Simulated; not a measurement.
# YPO4 (I4_1/amd):V_O-C_P, thermodynamic levels from a 48-atom cell

Wanted: the transition levels of a complex in YPO4 (I4_1/amd), from a cell of 48 host atoms with 1 site emptied and C put on another atom's site.

Calculated with an electronic-structure code; place-levels on PBEsol runs: charge-transition levels and formation energies with image-charge correction and potential alignment at the atomic sites.

### 1. Starting point

The cell holds 47 atoms: 8 Y, 7 P, 1 C and 31 O. Its edges and angles: a = 9.138 Å, b = 9.138 Å, c = 9.746 Å, α = 57.8°, β = 57.8°, γ = 64.5°. It derives from YPO4 (space group I4_1/amd). Nearest the centre at fractional (0.792, 0.379, 0.208): C12 at 0.77 Å, O27 at 1.88 Å, O36 at 1.98 Å, O43 at 1.98 Å, Y7 at 2.59 Å, Y3 at 3.02 Å, O20 at 3.05 Å, O30 at 3.05 Å.

Coordinates:

```xyz
47
Lattice="0.0000 6.8917 6.0014 6.8917 0.0000 6.0014 6.8917 6.8917 0.0000" Properties=species:S:1:pos:R:3 pbc="T T T"
Y     0.0000    0.0000    0.0000
Y     3.4458    3.4458    3.0007
Y     6.8917    6.8917    6.0014
Y    10.3375   10.3375    9.0021
Y    10.3375    6.8917    4.5010
Y     6.8917    3.4458    7.5017
Y     3.4458    6.8917    4.5010
Y     6.8917   10.3375    7.5017
P     6.8917    3.4458    4.5010
P    10.3375    6.8917    7.5017
P     6.8917   10.3375    4.5010
C     3.4458    6.8917    7.5017
P     3.4458    3.4458    0.0000
P     6.8917    6.8917    3.0007
P     3.4458    3.4458    6.0014
P     6.8917    6.8917    9.0021
O     6.8917    5.6828    2.0330
O    10.3375    9.1286    5.0337
O     6.8917    5.6828    8.0343
O     3.4458    9.1286    5.0337
O    11.5464    6.8917    6.5340
O     1.2089    3.4458    3.5333
O     8.1006   10.3375    9.5347
O     5.6828    3.4458    3.5333
O     9.1286    6.8917    6.5340
O    12.5744   10.3375    9.5347
O     2.2369    6.8917    6.5340
O    10.3375    4.6547    5.0337
O     6.8917    8.1006    2.0330
O     3.4458    4.6547    5.0337
O     6.8917    8.1006    8.0343
O     9.1286    3.4458    6.9691
O     5.6828    6.8917    3.9684
O     9.1286   10.3375    6.9691
O     5.6828    6.8917    9.9698
O     3.4458    1.2089    2.4680
O     6.8917    4.6547    5.4687
O    10.3375    8.1006    8.4694
O     6.8917   11.5464    5.4687
O     6.8917    2.2369    5.4687
O     3.4458    5.6828    2.4680
O     6.8917    9.1286    5.4687
O    10.3375   12.5744    8.4694
O     8.1006    6.8917    3.9684
O     4.6547    3.4458    6.9691
O     8.1006    6.8917    9.9698
O     4.6547   10.3375    6.9691
```

The host's dielectric constants go in as inputs: (3.21, 3.21, 3.63) for the electrons alone, (8.66, 8.66, 9.87) with the ions, computed on the host (DFPT, PBEsol).

The cell's shortest repeat is 9.1 Å.

### 2. What was run first

A transition level is the Fermi level at which two charge states cost the same, so each charge needs its own total energy, at its own relaxed structure.

Each atom starts 0.05 Å or so off its site in a random direction: a symmetric start keeps its symmetry, and would miss off-centre moves and Jahn–Teller distortions. Forces are taken at the zone centre alone. The cell holds 1 electron more than the neutral one, with a uniform background that keeps it neutral on the whole.

One of the inputs; charge, spin and start change from state to state.

The input, qm1.relax/input.yaml:

```yaml
crystal:
  lattice:
    - [0.0, 6.89167327, 6.00136869]
    - [6.89167327, 0.0, 6.00136869]
    - [6.89167327, 6.89167327, 0.0]
  atoms:
    - { symbol: "Y", position: [0.0, 0.0, 0.0] }
    - { symbol: "Y", position: [0.25, 0.25, 0.25] }
    - { symbol: "Y", position: [0.5, 0.5, 0.5] }
    - { symbol: "Y", position: [0.75, 0.75, 0.75] }
    - { symbol: "Y", position: [0.125, 0.625, 0.875] }
    - { symbol: "Y", position: [0.375, 0.875, 0.125] }
    - { symbol: "Y", position: [0.625, 0.125, 0.375] }
    - { symbol: "Y", position: [0.875, 0.375, 0.625] }
    - { symbol: P, position: [0.125, 0.625, 0.375] }
    - { symbol: P, position: [0.375, 0.875, 0.625] }
    - { symbol: P, position: [0.625, 0.125, 0.875] }
    - { symbol: P, position: [0.875, 0.375, 0.125] }
    - { symbol: P, position: [0.0, 0.0, 0.5] }
    - { symbol: P, position: [0.25, 0.25, 0.75] }
    - { symbol: P, position: [0.5, 0.5, 0.0] }
    - { symbol: P, position: [0.75, 0.75, 0.25] }
    - { symbol: O, position: [0.0816684, 0.25708385, 0.74291615] }
    - { symbol: O, position: [0.3316684, 0.50708385, 0.99291615] }
    - { symbol: O, position: [0.5816684, 0.75708385, 0.24291615] }
    - { symbol: O, position: [0.8316684, 0.00708385, 0.49291615] }
    - { symbol: O, position: [0.2066684, 0.88208385, 0.7933316] }
    - { symbol: O, position: [0.4566684, 0.13208385, 0.0433316] }
    - { symbol: O, position: [0.7066684, 0.38208385, 0.2933316] }
    - { symbol: O, position: [0.9566684, 0.63208385, 0.5433316] }
    - { symbol: O, position: [0.13208385, 0.4566684, 0.36791615] }
    - { symbol: O, position: [0.38208385, 0.7066684, 0.61791615] }
    - { symbol: O, position: [0.63208385, 0.9566684, 0.86791615] }
    - { symbol: O, position: [0.88208385, 0.2066684, 0.11791615] }
    - { symbol: O, position: [0.00708385, 0.8316684, 0.6683316] }
    - { symbol: O, position: [0.25708385, 0.0816684, 0.9183316] }
    - { symbol: O, position: [0.50708385, 0.3316684, 0.1683316] }
    - { symbol: O, position: [0.75708385, 0.5816684, 0.4183316] }
    - { symbol: O, position: [0.1683316, 0.99291615, 0.3316684] }
    - { symbol: O, position: [0.4183316, 0.24291615, 0.5816684] }
    - { symbol: O, position: [0.6683316, 0.49291615, 0.8316684] }
    - { symbol: O, position: [0.9183316, 0.74291615, 0.0816684] }
    - { symbol: O, position: [0.0433316, 0.36791615, 0.13208385] }
    - { symbol: O, position: [0.2933316, 0.61791615, 0.38208385] }
    - { symbol: O, position: [0.5433316, 0.86791615, 0.63208385] }
    - { symbol: O, position: [0.7933316, 0.11791615, 0.88208385] }
    - { symbol: O, position: [0.11791615, 0.7933316, 0.2066684] }
    - { symbol: O, position: [0.36791615, 0.0433316, 0.4566684] }
    - { symbol: O, position: [0.61791615, 0.2933316, 0.7066684] }
    - { symbol: O, position: [0.86791615, 0.5433316, 0.9566684] }
    - { symbol: O, position: [0.24291615, 0.4183316, 0.75708385] }
    - { symbol: O, position: [0.49291615, 0.6683316, 0.00708385] }
    - { symbol: O, position: [0.74291615, 0.9183316, 0.25708385] }
    - { symbol: O, position: [0.99291615, 0.1683316, 0.50708385] }
  supercell: [1, 1, 1]
  defects: [{ vacancy: 22 }, { substitution: { at: 11, symbol: C } }]
total_charge: -1
basis:
  ecutwfc: 420
  xc_grid: 2
hamiltonian:
  xc: pbesol
kpoints:
  mp_grid: { grid: [1, 1, 1] }
scf:
  occupations: { method: fixed }
  max_iter: 60
output:
  forces: true
  charged_corrections:
    epsilon: [3.21, 3.21, 3.63]
    static_epsilon: [8.66, 8.66, 9.87]
    defect_position: [0.791602, 0.378926, 0.208398]
relax:
  f_tol: 0.02
  max_steps: 80
  random_displacement: { amplitude: 0.05, seed: 9403 }
checkpoint:
  write: "../qm1.relax.run"
  compress: false
  write_wavefunctions: true
  write_every: 100000
```

Started as:

```sh
$ dft run input.yaml --threads 2 --pin off --max-ram 3768MiB --backend cpu --events-out ev --progress --plain --runs-dir out
```

The run of this state that the levels use, under PBEsol:

The input, qm1.point/input.yaml:

```yaml
crystal:
  checkpoint: "../qm1.relax.run"
  host: checkpoint
total_charge: -1
basis:
  ecutwfc: 420
  xc_grid: 2
hamiltonian:
  xc: pbesol
kpoints:
  mp_grid: { grid: [1, 1, 1] }
scf:
  occupations: { method: fixed }
  max_iter: 60
output:
  forces: true
  eigenvalues: true
  charged_corrections:
    epsilon: [3.21, 3.21, 3.63]
    static_epsilon: [8.66, 8.66, 9.87]
    defect_position: [0.791602, 0.378926, 0.208398]
  eigenstates: { localisation: true }
  populations: true
  band_densities: [{ bands: [v1, v1] }, { bands: [c1, c1] }]
  write_density: true
  write_potential: true
  volumetric_format: npy
checkpoint:
  read: "../qm1.relax.run"
  write: "../qm1.point.run"
  compress: false
  write_wavefunctions: false
  write_every: 100000
```

Relaxations under PBEsol at the zone centre alone; times on 2 threads of Arm Neoverse V2, shared host:

```
charge  moment (μB)  occupations    outcome  steps  largest displacement against the far atoms (Å)     time
    −1            0        fixed  converged      7                                            0.16     35 s
    −1            2        fixed  converged      8                                            0.36     80 s
     0            1        fixed  converged     13                                            0.47  2.1 min
    +1            0        fixed  converged      8                                            0.53     39 s
    +1            2        fixed  converged      8                                            0.20  1.7 min
    +2            1        fixed  converged      8                                            0.54     98 s
```

Single points under PBEsol at the zone centre alone; times on 2 threads of Arm Neoverse V2, shared host:

```
charge  moment (μB)  occupations    outcome   time
    −1            0        fixed  converged    5 s
    −1            2        fixed  converged   20 s
     0            1        fixed  converged   20 s
    +1            0        fixed  converged  4.4 s
    +1            2        fixed  converged   18 s
    +2            1        fixed  converged   18 s
```

Distances (Å) from the ideal centre to the nearest atoms after relaxation with PBEsol:

```
charge  moment (μB)      1.      2.      3.      4.      5.      6.
    −1            0  C 0.75  O 1.80  O 1.86  O 1.86  Y 2.45  Y 3.06
    −1            2  C 1.12  O 1.73  O 2.01  O 2.01  Y 2.50  Y 3.06
     0            1  C 1.23  O 1.70  O 1.92  O 1.92  Y 2.51  O 3.05
    +1            0  C 1.29  O 1.67  O 1.91  O 1.91  Y 2.67  O 3.03
    +1            2  C 0.97  O 1.78  O 1.83  O 1.83  Y 2.59  O 3.02
    +2            1  C 1.29  O 1.70  O 1.89  O 1.90  Y 2.67  O 3.00
```

### 3. Placing the levels, PBEsol

A charged cell interacts with its images and the background, and its potential has another zero than the host's. place-levels removes the first by a point-charge model, screened by the static dielectric constant since the ions have relaxed around the charge, and the second by comparing potentials at atoms far from the defect.

The host is a run of the defect-free crystal in the same cutoffs, grids and k-points, so that basis and sampling errors cancel in part in the differences. Chemical potentials are energies per atom of O (O2 molecule), P (black phosphorus) and C (diamond), run with the same functional and cutoff. Carbon is taken as diamond, which semilocal functionals can put about 0.1 eV an atom over graphite.

The input, levels.point.yaml:

```yaml
host:
  run: host.point.run
states: [qm1.point.run, qm1_M2.point.run, q0_M1.point.run, qp1.point.run, qp1_M2.point.run, qp2_M1.point.run]
geometry_from:
  qm1.point.run: qm1.relax.run
  qm1_M2.point.run: qm1_M2.relax.run
  q0_M1.point.run: q0_M1.relax.run
  qp1.point.run: qp1.relax.run
  qp1_M2.point.run: qp1_M2.relax.run
  qp2_M1.point.run: qp2_M1.relax.run
  host.point.run: host.relax.run
chemical_potentials:
  O:
    energy: -558.282649
    dataset: "<sha256 of the dataset>"
  P:
    energy: -740.035931
    dataset: <sha256 of the dataset>
  C:
    energy: -246.667945
    dataset: <sha256 of the dataset>
```

Started as:

```sh
$ dft place-levels levels.point.yaml -- --threads 2 --pin off --max-ram 3768MiB
```

Numbers of over 12 decimals in the logs are rounded to 6 here.

Output:

```text
[... repeated set-up lines and file paths are left out, and long positions are rounded to six places ...]
(+2/+1) 0.000 eV above the valence edge (-0.413 eV without the band-filling correction), 6.076 eV under the conduction edge
(+1/0) 4.117 eV above the valence edge, 1.960 eV under the conduction edge
(0/-1) 4.265 eV above the valence edge, 1.812 eV under the conduction edge
formation energy of charge +2: +4.717 eV with the Fermi level at the valence edge
formation energy of charge +1: +4.717 eV with the Fermi level at the valence edge
formation energy of charge 0: +8.834 eV with the Fermi level at the valence edge
formation energy of charge -1: +13.098 eV with the Fermi level at the valence edge
  edges by pbesol, gap 6.076 eV; the host is sampled to repeats of 9.14 Å
  the defect's cells are sampled to repeats of 9.14 Å, like sampling
  charge +2: -53252.7600 eV with its correction of +0.040 eV, at epsilon [8.66, 8.66, 9.87], aligned at sites: -0.5342 eV, mean over 15 atomic sites at or beyond 4.57 Å from the defect at [0.7916, 0.3789, 0.2084], with -0.006608 for the charge's moments and [...]
  charge +1: -53246.4871 eV with its correction of -0.096 eV, at epsilon [8.66, 8.66, 9.87], aligned at sites: -0.3731 eV, mean over 15 atomic sites at or beyond 4.57 Å from the defect at [0.7916, 0.3789, 0.2084], with -0.011212 for the charge's moments and [...]
  charge 0: +0.000 eV for its dipole among its images, +0.031 omitted
  charge -1: -53224.7336 eV with its correction of +0.597 eV, at epsilon [8.66, 8.66, 9.87], aligned at sites: -0.3195 eV, mean over 15 atomic sites at or beyond 4.57 Å from the defect at [0.7916, 0.3789, 0.2084], with -0.070356 for the charge's moments and [...]
  charge +1: states[4] (qp1_M2.point.run) stands 4.170 eV higher, with a moment of 2.00 μB against 0.00
  charge -1: states[1] (qm1_M2.point.run) stands 1.278 eV higher, with a moment of 2.00 μB against 0.00
  of the host: its band edges are its mesh's, and a band can turn off it. A run with kpoints.band_path: { path: [VBM, CBM], npoints: 1 } finds the zone's; [...]
  of states[5] (qp2_M1.point.run): how wide its charge is, is not read beside other atoms or cores, and a band state would take no correction. [...]
  of states[3] (qp1.point.run): how wide its charge is, is not read beside other atoms or cores, and a band state would take no correction. [...]
  of states[2] (q0_M1.point.run): its only k-point is the zone centre, where a defect's energies can be off by tenths of an eV or more: see "From the zone centre to a mesh" in the quickstart; [...]
  of states[0] (qm1.point.run): how wide its charge is, is not read beside other atoms or cores, and a band state would take no correction. [...]
  of states[4] (qp1_M2.point.run): how wide its charge is, is not read beside other atoms or cores, and a band state would take no correction. [...]
  of states[1] (qm1_M2.point.run): how wide its charge is, is not read beside other atoms or cores, and a band state would take no correction. [...]
```

The job ended after 0.37 s (2 threads of Arm Neoverse V2, shared host).

(Continued in part 2 of 2.)

[Logs are printed without paths, hosts, clocks, repeated set-up lines and the standing remarks that a program may print on its own settings, such as how far it seeks lower states.]

[Hosts, paths, dates, database ids (printed as entryN), source tags and the programs' standing remarks are cut or masked in the printed files.]

[Where a table of states has a column of steps, it counts the stored structures, which are thinned; the runs took as many ionic steps or more.]

[A defect's name tells the site on which it was built; relaxed atoms can leave that site.]

[For some hosts the program warned that the k-mesh of the response run may be too coarse for force constants and the static dielectric constant; such warnings are not shown here.]
